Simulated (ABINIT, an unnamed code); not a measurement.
# A GW run on Sr2MgWO6 (Fm-3m) in ABINIT, with inputs changed

Aim: change inputs of a GW run on Sr2MgWO6 (Fm-3m) and see what moves.

Main program and level: ABINIT 10.8.3; LDA and many-body steps on it, plane waves.

Most raw output is cut from this account.

### 1. Set-up

It takes space group Fm-3m (No. 225, cubic). Conventional cell: a = 8.029 Å, b = 8.029 Å, c = 8.029 Å, α = 90.00°, β = 90.00°, γ = 90.00°. Sr has 12 O at 2.84 Å nearest. Mg has 6 O at 2.07 Å nearest. Nearest to W lie 6 O at 1.95 Å. Nearest to O lie 1 W at 1.95 Å and 1 Mg at 2.07 Å and 4 Sr at 2.84 Å. Farther neighbours and most contacts between anions are not listed.

The cell and positions are those that the Materials Project relaxed with its own functionals (PBE, PBE+U or r2SCAN), kept fixed. Spin-orbit coupling is left out unless a step names it.

### 2. Screening, 2×2×2 mesh, 125 bands, screening to 114.3 eV

This step: ABINIT 10.8.3; RPA screening on LDA, plane waves, norm-conserving pseudopotentials.

The RPA dielectric matrix is built and inverted for each q.

File run.abi:

```
acell 3*1.0 Angstrom
rprim 
  0.000000000000 4.014636000000 4.014636000000
  4.014636000000 0.000000000000 4.014636000000
  4.014636000000 4.014636000000 0.000000000000
ntypat 4
znucl 38 12 74 8
natom 10
typat 1 1 2 3 4 4 4 4 4 4
xred 
  0.250000000000 0.250000000000 0.250000000000
  0.750000000000 0.750000000000 0.750000000000
  0.500000000000 0.500000000000 0.500000000000
  0.000000000000 -0.000000000000 0.000000000000
  0.757321000000 0.242679000000 0.757321000000
  0.242679000000 0.242679000000 0.757321000000
  0.757321000000 0.757321000000 0.242679000000
  0.757321000000 0.242679000000 0.242679000000
  0.242679000000 0.757321000000 0.242679000000
  0.242679000000 0.757321000000 0.757321000000
pp_dirpath "pseudos"
pseudos "Sr.upf, Mg.upf, W.upf, O.upf"
ecut 38
ngkpt 2 2 2
nshiftk 1
shiftk 0 0 0
kptopt 1
chksymbreak 0
istwfk *1
occopt 1
irdwfk 1
optdriver 3
nband 125
ecuteps 4.2
inclvkb 2
awtr 1
symchi 1
indata_prefix "in"
outdata_prefix "out"
tmpdata_prefix "tmp"
```

Run with:

```bash
OMP_NUM_THREADS=1 mpirun -n 4 abinit run.abi > log
```

It took 80 s on 4 MPI ranks of Arm Neoverse N1, shared host; peak memory 2 GiB.

This step gave:

| Property | Result |
| --- | --- |
| ε∞ with local fields, on this mesh, along the program's q direction | 5.112 |
| the same without local fields | 6.255 |
| plasma frequency | 29.20 eV |
| plane waves in the screening matrix | 339 |

Local fields lower ε∞ by 18 %. On a Γ-centred mesh this coarse the value itself is usually too large, while a short band sum pulls it down.

### 3. Base

The self-energy is evaluated for the states that the input lists, and the levels follow from it, in one-shot runs by the linearised quasiparticle equation.

This step: G0W0 on LDA, plane waves, norm-conserving pseudopotentials.

run.abi, as its differences from that of step 2:

```diff
@@ -31,8 +31,17 @@
 irdwfk 1
-optdriver 3
+optdriver 4
 nband 125
+gwcalctyp 0
+ecutsigx 38
+symsigma 1
+nkptgw 2
+kptgw 
+  0.0000000000 0.0000000000 0.0000000000
+  0.5000000000 0.5000000000 0.0000000000
+bdgw 
+  38 43
+  38 43
 ecuteps 4.2
-inclvkb 2
-awtr 1
-symchi 1
+irdscr 1
+ppmodel 1
 indata_prefix "in"
```

Run time: 23 s. Hardware: 4 MPI ranks; peak memory 1.4 GiB.

Numbers from this step:

| Item | Value |
| --- | --- |
| G0W0 gap on the points computed | 4.714 eV |
| starting gap on the mesh | 2.654 eV |
| k of the valence top | 0, 0, 0 |
| k of the conduction bottom | 0.5, 0.5, 0 |
| Z at the valence top | 0.78 |
| Z at the conduction bottom | 0.827 |
| least direct G0W0 gap on the computed points | 4.791 eV |

The gap on the mesh goes from 2.65 eV to 4.71 eV, a correction of +2.06 eV.

### 4. Smaller part of the screening matrix

run.abi, as its differences from that of step 3:

```diff
@@ -43,3 +43,3 @@
   38 43
-ecuteps 4.2
+ecuteps 2.1
 irdscr 1
```

Wall time 13 s (4 MPI ranks); peak memory 1.2 GiB; 52 s of CPU time.

This step gave:

```
G0W0 gap on the points computed              : 4.933 eV
starting gap on the mesh                     : 2.654 eV
k of the valence top                         : 0, 0, 0
k of the conduction bottom                   : 0.5, 0.5, 0
Z at the valence top                         : 0.798
Z at the conduction bottom                   : 0.832
least direct G0W0 gap on the computed points : 4.997 eV
```

### 5. More bands than the file holds

run.abi, as its differences from that of step 4:

```diff
@@ -32,3 +32,3 @@
 optdriver 4
-nband 125
+nband 750
 gwcalctyp 0
@@ -43,3 +43,3 @@
   38 43
-ecuteps 2.1
+ecuteps 4.2
 irdscr 1
```

Elapsed: 5 s, on 4 MPI ranks; peak memory 0.2 GiB.

The run stopped with an error after 5 s.

The program's words: Number of bands stored WFK file is less than required. WFK mband: 274, self-energy nband: 750

The fault put into this input: more bands than the file holds.

### 6. The runs together

Times are wall times on 4 MPI ranks of Arm Neoverse N1, shared host, good to a factor of about two. A run's time includes the screening step that it read.

| run | mesh | bands | screening cutoff (eV) | DFT gap (eV) | gap on the mesh (eV) | direct (eV) | ε∞ used | time |
| --- | --- | --- | --- | --- | --- | --- | --- | --- |
| base | 2×2×2 | 125 | 114.3 | 2.654 | 4.714 | 4.791 | 5.11 | 1.7 min |
| smaller part of the screening matrix | 2×2×2 | 125 | 57.1 | 2.654 | 4.933 | 4.997 | 5.11 | 93 s |

### 7. Summary of results

| Property | Result |
| --- | --- |
| base | 4.714 eV |
| smaller part of the screening matrix | 4.933 eV |
| known limits | not at the basis limit; no spin-orbit coupling; coarse k mesh |

In words: Smaller part of the screening matrix: +0.219 eV against base (keys changed: ecuteps). Bands and cutoff are finite, so the gap is not at the basis limit. The miss can reach some tenths of an eV and take either sign; the mesh is an error of its own. In the G0W0 runs levels were corrected at 2 k points alone, so a gap called «on the mesh» is the least over those, and an edge elsewhere would be missed. The 2×2×2 mesh is coarse for this cell, which bears on the long-range parts of exchange and screening. The many-body steps are scalar-relativistic: spin-orbit coupling is not in them.

[Paths, hosts, dates, memory and timing lines, banners, echoed tables and standing remarks are left out of the program output.]

[Logs are printed without paths, hosts, clocks, repeated set-up lines and the standing remarks that a program may print on its own settings, such as how far it seeks lower states.]

[Runs of the session that timed out or met a known fault of the program may be left out.]

[Hosts, paths, dates, database ids (printed as entryN), source tags and the programs' standing remarks are cut or masked in the printed files.]

[G0W0 gaps are taken among the corrected bands and points alone; a level outside them can change the order at an edge.]

[Where the unnamed code stands beside ABINIT at settings called matched, ABINIT's density can come from a denser mesh and the files from another edition; pairs whose starting gaps differed by over 0.03 eV were left out, so agreement reads better than it is.]
